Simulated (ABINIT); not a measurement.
A series of runs on SnS2 (P6_3mc).

```
Sn S
1.0
     3.67585    0.00000    0.00000
    -1.83792    3.18338    0.00000
     0.00000    0.00000   12.33895
Sn S
2 4
Direct
  0.33333 0.66667 0.62500
  0.66667 0.33333 0.12500
  0.66667 0.33333 0.74340
  0.33333 0.66667 0.24340
  0.00000 0.00000 0.00659
  0.00000 0.00000 0.50659
```

The cell and positions are those that the Materials Project relaxed with its own functionals (PBE, PBE+U or r2SCAN), kept fixed. This is not the form that SnS2 usually takes at ambient conditions.

G0W0 on PBEsol (3×3×1 mesh, Godby-Needs plasmon pole), bands and screening cutoff raised together. Program: ABINIT 10.8.3.

```csv
run,1000 / bands,G0W0 gap (eV)
"619 bands, screening to 201.4 eV",1.616,3.007
"437 bands, screening to 157 eV",2.288,2.997
"306 bands, screening to 120.8 eV",3.268,2.980
"210 bands, screening to 90.6 eV",4.762,2.956
"107 bands, screening to 50.3 eV",9.346,2.959
```

Q: Fit the values against 1000 / bands by a straight line and predict the withheld run, 150 bands, screening to 68.6 eV (1000 / bands = 6.667). How good is the prediction?

Least squares: the means are x = 4.256 and y = 2.980 eV; Σ(x − x̄)(y − ȳ) = -0.2238 and Σ(x − x̄)² = 37.98, so the slope is -0.005891.

G0W0: 3.005 −0.00589 x eV, with an r.m.s. residual of 0.012 eV. It predicts 2.966 eV; the run gave 2.977 eV, a miss of +0.011 eV, 22 % of the range of the series. The form is too simple for this series: the cheapest rung is not yet where the law holds.

With all rows in place the slope between neighbours lies between -0.01735 and +0.01103, so the series is no line and its intercept is not to be trusted.

Limits: not at the basis limit; no spin-orbit coupling; coarse k mesh.

Wall times in the study that this comes from, which may hold more runs than are used here (ABINIT, PBEsol, SnS2, 6 atoms, cutoff 38 Ha), on shared hosts:

| run | k-mesh | bands | screening cutoff | frequencies | hardware | wall time |
| --- | --- | --- | --- | --- | --- | --- |
| SCF | 6×6×2 | – | – | – | 4 MPI ranks of Arm Neoverse V1 | 89 s |
| states at fixed density | 3×3×1 | 679 | – | – | 3 MPI ranks of Arm Neoverse V1 | 14 min |
| screening | 3×3×1 | 107 | 1.9 Ha | plasmon pole | 4 MPI ranks of Arm Neoverse V1 | 30 s |
| G0W0 self-energy | 3×3×1 | 107 | 1.9 Ha | plasmon pole | 4 MPI ranks of Arm Neoverse V1 | 8.1 s |
| screening | 3×3×1 | 150 | 2.5 Ha | plasmon pole | 4 MPI ranks of Arm Neoverse V1 | 48 s |
| G0W0 self-energy | 3×3×1 | 150 | 2.5 Ha | plasmon pole | 4 MPI ranks of Arm Neoverse V1 | 11 s |
| screening | 3×3×1 | 210 | 3.3 Ha | plasmon pole | 4 MPI ranks of Arm Neoverse V1 | 72 s |
| G0W0 self-energy | 3×3×1 | 210 | 3.3 Ha | plasmon pole | 4 MPI ranks of Arm Neoverse V1 | 16 s |
| screening | 3×3×1 | 306 | 4.4 Ha | plasmon pole | 4 MPI ranks of Arm Neoverse V1 | 2 min |
| G0W0 self-energy | 3×3×1 | 306 | 4.4 Ha | plasmon pole | 4 MPI ranks of Arm Neoverse V1 | 37 s |
| screening | 3×3×1 | 437 | 5.8 Ha | plasmon pole | 4 MPI ranks of Arm Neoverse V1 | 3.3 min |
| G0W0 self-energy | 3×3×1 | 437 | 5.8 Ha | plasmon pole | 4 MPI ranks of Arm Neoverse V1 | 89 s |
| screening | 3×3×1 | 619 | 7.4 Ha | plasmon pole | 4 MPI ranks of Arm Neoverse V1 | 6.1 min |
| G0W0 self-energy | 3×3×1 | 619 | 7.4 Ha | plasmon pole | 4 MPI ranks of Arm Neoverse V1 | 4.1 min |

Each time is that of one step. Some steps read the files of earlier runs, which need not all be listed here.

[Paths, hosts, dates, memory and timing lines, banners, echoed tables and standing remarks are left out of the program output.]

[Logs are printed without paths, hosts, clocks, repeated set-up lines and the standing remarks that a program may print on its own settings, such as how far it seeks lower states.]

[Runs of the session that timed out or met a known fault of the program may be left out.]

[Hosts, paths, dates, database ids (printed as entryN), source tags and the programs' standing remarks are cut or masked in the printed files.]

[G0W0 gaps are taken among the corrected bands and points alone; a level outside them can change the order at an edge.]

[Where the unnamed code stands beside ABINIT at settings called matched, ABINIT's density can come from a denser mesh and the files from another edition; pairs whose starting gaps differed by over 0.03 eV were left out, so agreement reads better than it is.]
